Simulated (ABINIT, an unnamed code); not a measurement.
# Ca2Sn (Fm-3m): G0W0 on several meshes in ABINIT, part 2 of 2

Aim: the GW shift of Ca2Sn (Fm-3m) against the k mesh.

ABINIT 10.8.3.22 (patched build); PBEsol and many-body steps on it, plane waves. Known limits of the many-body steps: not at the basis limit; exchange with frozen shells missing; mesh may overstate the screening; no spin-orbit coupling; coarse k mesh.

So far. Step 4 (2×2×2): The gap on the mesh goes from 0.63 eV to 1.15 eV, a correction of +0.51 eV. Step 5 (Empty states on the mesh, 4×4×4 mesh, 96 bands): On this mesh the gap is 0.631 eV.

## (7) 4×4×4

This step: G0W0 on PBEsol, plane waves, norm-conserving pseudopotentials.

Input file run.abi:

```
acell 3*1.0 Angstrom
rprim 
  0.000000000000 3.780530860000 3.780530860000
  3.780530860000 0.000000000000 3.780530860000
  3.780530860000 3.780530860000 0.000000000000
ntypat 2
znucl 20 50
natom 3
typat 1 1 2
xred 
  0.750000000000 0.750000000000 0.750000000000
  0.250000000000 0.250000000000 0.250000000000
  0.000000000000 0.000000000000 0.000000000000
pp_dirpath "pseudos"
pseudos "Ca.upf, Sn.upf"
ecut 32
ngkpt 4 4 4
nshiftk 1
shiftk 0 0 0
kptopt 1
chksymbreak 0
istwfk *1
occopt 1
irdwfk 1
optdriver 4
nband 88
gwcalctyp 0
ecutsigx 32
symsigma 1
nkptgw 3
kptgw 
  0.5000000000 0.0000000000 0.0000000000
  0.5000000000 0.5000000000 0.0000000000
  0.0000000000 0.0000000000 0.0000000000
bdgw 
  16 19
  16 19
  15 20
ecuteps 4.2
irdscr 1
ppmodel 1
indata_prefix "in"
outdata_prefix "out"
tmpdata_prefix "tmp"
```

Started as:

```console
$ abinit run.abi > log
```

Numbers of over 12 decimals in the logs are rounded to 6 here.

Log:

```text
.Version 10.8.3.22 of ABINIT. v10.8.2 released Aug 2026.

 Symmetries : space group Fm -3 m (#225); Bravais cF (face-center cubic)
[... echo of the input left out ...]
== DATASET  1 ==================================================================
-   mpi_nproc: 1, omp_nthreads: -1 (-1 if OMP is not activated)

--- !DatasetInfo
iteration_state: {dtset: 1, }
dimensions: {natom: 3, nkpt: 8, mband: 88, nsppol: 1, nspinor: 1, nspden: 1, mpw: 6346, }
cutoff_energies: {ecut:  32.0, pawecutdg:  -1.0, }
electrons: {nelect:   3.40000000E+01, charge:   0.00000000E+00, occopt:   1.00000000E+00, tsmear:   1.00000000E-02, }

 SIGMA: Calculation of the GW corrections

 Based on a program developped by R.W. Godby, V. Olevano, G. Onida, and L. Reining.
 Incorporated in ABINIT by V. Olevano, G.-M. Rignanese, and M. Torrent.
.Using double precision arithmetic ; gwpc =  8

[... cell and pseudopotentials left out ...]
--------------------------------------------------------------------------------

 ==== K-mesh for the wavefunctions ====
 Number of points in the irreducible wedge :     8
[... list of points left out ...]
 Together with 48 symmetry operations and time-reversal symmetry
 yields    64 points in the full Brillouin Zone.

 ==== Q-mesh for screening function ====
 Number of points in the irreducible wedge :     8
[... list of points left out ...]
 Together with 48 symmetry operations and time-reversal symmetry
 yields    64 points in the full Brillouin Zone.

 vcoul_init : cutoff-mode = AUXILIARY_FUNCTION
 q-points for optical limit:   1
     1)      0.000010    0.000020    0.000030
 setmesh: FFT mesh size selected  =    54x   54x   54
          total number of points  =       157464

 Number of electrons calculated from density =   34.0000; Expected =   34.0000
[...]
number of plane-waves for wavefunctions          6231
 number of bands                                    88
 number of q-points in IBZ                           8
 number of frequencies                               2
 number of real frequencies                          1
 number of imag frequencies                          1

 matrix elements of self-energy operator (all in [eV])

 Perturbative Calculation

--- !SelfEnergy_ee
iteration_state: {dtset: 1, }
kpoint     : [   0.500,    0.000,    0.000, ]
spin       : 1
KS_gap     :    2.299
QP_gap     :    3.373
Delta_QP_KS:    1.074
data: !SigmaeeData |
     Band     E0 <VxcDFT>   SigX SigC(E0)      Z dSigC/dE  Sig(E)    E-E0       E
       16   3.441 -10.323 -11.648   0.937   0.756  -0.323 -10.616  -0.293   3.148
       17   3.441 -10.323 -11.648   0.937   0.756  -0.323 -10.616  -0.293   3.148
       18   5.741 -10.344  -5.160  -4.142   0.750  -0.334  -9.563   0.781   6.522
[...]
--- !SelfEnergy_ee
iteration_state: {dtset: 1, }
kpoint     : [   0.500,    0.500,    0.000, ]
spin       : 1
KS_gap     :    0.695
QP_gap     :    1.477
Delta_QP_KS:    0.782
data: !SigmaeeData |
     Band     E0 <VxcDFT>   SigX SigC(E0)      Z dSigC/dE  Sig(E)    E-E0       E
[...]
--- !SelfEnergy_ee
iteration_state: {dtset: 1, }
kpoint     : [   0.000,    0.000,    0.000, ]
spin       : 1
KS_gap     :    1.830
QP_gap     :    2.184
Delta_QP_KS:    0.354
data: !SigmaeeData |
     Band     E0 <VxcDFT>   SigX SigC(E0)      Z dSigC/dE  Sig(E)    E-E0       E
[...]
19   5.329 -11.437  -5.711  -4.291   0.747  -0.339 -10.366   1.071   6.401
       20   5.329 -11.437  -5.711  -4.291   0.747  -0.339 -10.366   1.071   6.401

== END DATASET(S) ==============================================================
================================================================================

 -outvars: echo values of variables after computation  --------
           etotal      0.0000000000E+00
            nband          88
             nkpt           8
          spgroup         225
 [... the other variables as echoed above ...]

 Calculation completed.
```

This step gave:

```yaml
g0w0_gap_on_the_points_computed: 1.203 eV
starting_gap_on_the_mesh: 0.6313 eV
k_of_the_valence_top: 0.5, 0, 0
k_of_the_conduction_bottom: 0.5, 0.5, 0
z_at_the_valence_top: 0.756
z_at_the_conduction_bottom: 0.767
least_direct_g0w0_gap_on_the_computed_points: 1.477 eV
```

Against G0W0 in ABINIT (2×2×2 mesh, 88 bands, screening to 114.3 eV, Godby-Needs plasmon pole), the gap moves by +0.058 eV.

## (8) The runs together

```csv
run,mesh,bands,screening cutoff (eV),DFT gap (eV),gap on the mesh (eV),direct (eV),ε∞ used
2×2×2,2×2×2,88,114.3,0.631,1.145,1.425,46.34
4×4×4,4×4×4,88,114.3,0.631,1.203,1.477,15.57
```

## (9) What came out

```
2×2×2        : 1.145 eV
4×4×4        : 1.203 eV
known limits : not at the basis limit; exchange with frozen shells missing; mesh may overstate the screening; no spin-orbit coupling; coarse k mesh
```

**Reading.** 4×4×4: +0.058 eV against 2×2×2. Bands and cutoff are finite, so the gap is not at the basis limit. The miss can reach some tenths of an eV and take either sign; the mesh is an error of its own. The 2×2×2 mesh is coarse for this cell, which bears on the long-range parts of exchange and screening. The norm-conserving file of at least one element keeps a d shell over frozen s and p shells of the same row. Exchange with those shells is missing from the self-energy, an error of 0.3 to 0.9 eV in cases checked, whose sign depends on which edge lies on those atoms. For the PBEsol start: The RPA ε∞ on this mesh reaches over 25; with a narrow direct gap a coarse mesh can overstate it, and the correction is then too small. The many-body steps are scalar-relativistic: spin-orbit coupling is not in them.

[Paths, hosts, dates, memory and timing lines, banners, echoed tables and standing remarks are left out of the program output.]

[Logs are printed without paths, hosts, clocks, repeated set-up lines and the standing remarks that a program may print on its own settings, such as how far it seeks lower states.]

[Runs of the session that timed out or met a known fault of the program may be left out.]

[Hosts, paths, dates, database ids (printed as entryN), source tags and the programs' standing remarks are cut or masked in the printed files.]

[G0W0 gaps are taken among the corrected bands and points alone; a level outside them can change the order at an edge.]

[Where the unnamed code stands beside ABINIT at settings called matched, ABINIT's density can come from a denser mesh and the files from another edition; pairs whose starting gaps differed by over 0.03 eV were left out, so agreement reads better than it is.]
